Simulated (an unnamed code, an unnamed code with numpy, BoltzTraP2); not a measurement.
# MgO2: Seebeck coefficient, 600 K against p-type doping, fitted and tested on a withheld row

System: MgO2, 1 Mg and 2 O in the cell, space group R-3m. Cell as run: a = 3.911, b = 3.911, c = 3.911 Å, angles 47.8, 47.8, 47.8°, 3 atoms. From the study “Band extrema and thermoelectric coefficients of MgO2”.

Method: DFT PBEsol, scalar-relativistic, plane waves, PAW (unnamed code). Settings shared by all rows: cutoff 420 eV. Semilocal functionals usually give gaps that are too small, and light masses that are too light along with them.

Boltzmann transport in rigid bands with a constant relaxation time, without phonon drag. Mean of the diagonal.

The table, with one value held back:

```tsv
p-type doping (cm⁻³)	Seebeck coefficient, 600 K (μV/K)
1.000e17	1014.9
1.000e18	816.5
3.000e18	721.9
1.000e19	618.2
3.000e19	523.7
1.000e20	420.5
3.000e20	327.5
1.000e21	?
```

**Question.** Fit the rows given and predict the Seebeck coefficient, 600 K at p-type doping = 1.000e21 cm⁻³.

**Law.** For a non-degenerate semiconductor the Seebeck coefficient moves by (k/e) ln 10 = 198 μV/K for each decade of carriers, a straight line in log10 n. Only rows with |S| over 200 μV/K (a picked bound, near the onset of degeneracy) and past any maximum of |S| are used. In symbols, S = c0 + c1 log10 n, with Seebeck coefficient, 600 K in μV/K.

**Fit.** Least squares on 7 rows: the means are 18.9187 for log10 n and 634.743 for the value; the sums about the means are Sxx = 8.63634 and Sxy = -1708.66. So c1 = Sxy/Sxx = -197.846 and c0 = 634.743 − c1 × 18.9187 = 4377.73.

```tsv
p-type doping (cm⁻³)	log10 n	computed	fit	computed − fit
1.000e17	17	1014.9	1014.35	0.55
1.000e18	18	816.5	816.50	0.00
3.000e18	18.477	721.9	722.13	-0.23
1.000e19	19	618.2	618.66	-0.46
3.000e19	19.477	523.7	524.28	-0.58
1.000e20	20	420.5	420.81	-0.31
3.000e20	20.477	327.5	326.44	1.06
```

The slope is -198 μV/K a decade, 100 % of the non-degenerate 198.

**Prediction.** At p-type doping = 1.000e21 cm⁻³, log10 n = 21, so the law predicts 222.96 μV/K. The computed value is 229.0 μV/K, 6.04 above the prediction (2.7 % of it). The row lies beyond the fitted rows, so this is an extrapolation. The miss is 11 times the rms residual of the fit, 0.55.

Measured cost of this study's runs, whether or not they are used above (unnamed code, PBEsol, MgO2, 3 atoms, cutoff 420 eV), all on 2 threads of Arm Neoverse V1, shared host:

| run | k-mesh | dense mesh | runs | wall time |
| --- | --- | --- | --- | --- |
| SCF | 6×6×6 | – | 1 | 0.95 s |
| cell relaxation | 12×12×12 | – | 2 | 8.3 to 23 s each |
| SCF, dense-mesh levels and bands, from a saved state | 12×12×12 | 15×15×15 | 1 | 6.1 s |
| SCF and states at listed k-points, from a saved state | 12×12×12 | – | 3 | 2.9 to 3.5 s each |

[Launcher and loader lines and one remark on files are left out of these logs.]

[Logs are printed without paths, hosts, clocks, repeated set-up lines and the standing remarks that a program may print on its own settings, such as how far it seeks lower states.]

[Hosts, paths, dates, database ids (printed as entryN), source tags and the programs' standing remarks are cut or masked in the printed files.]
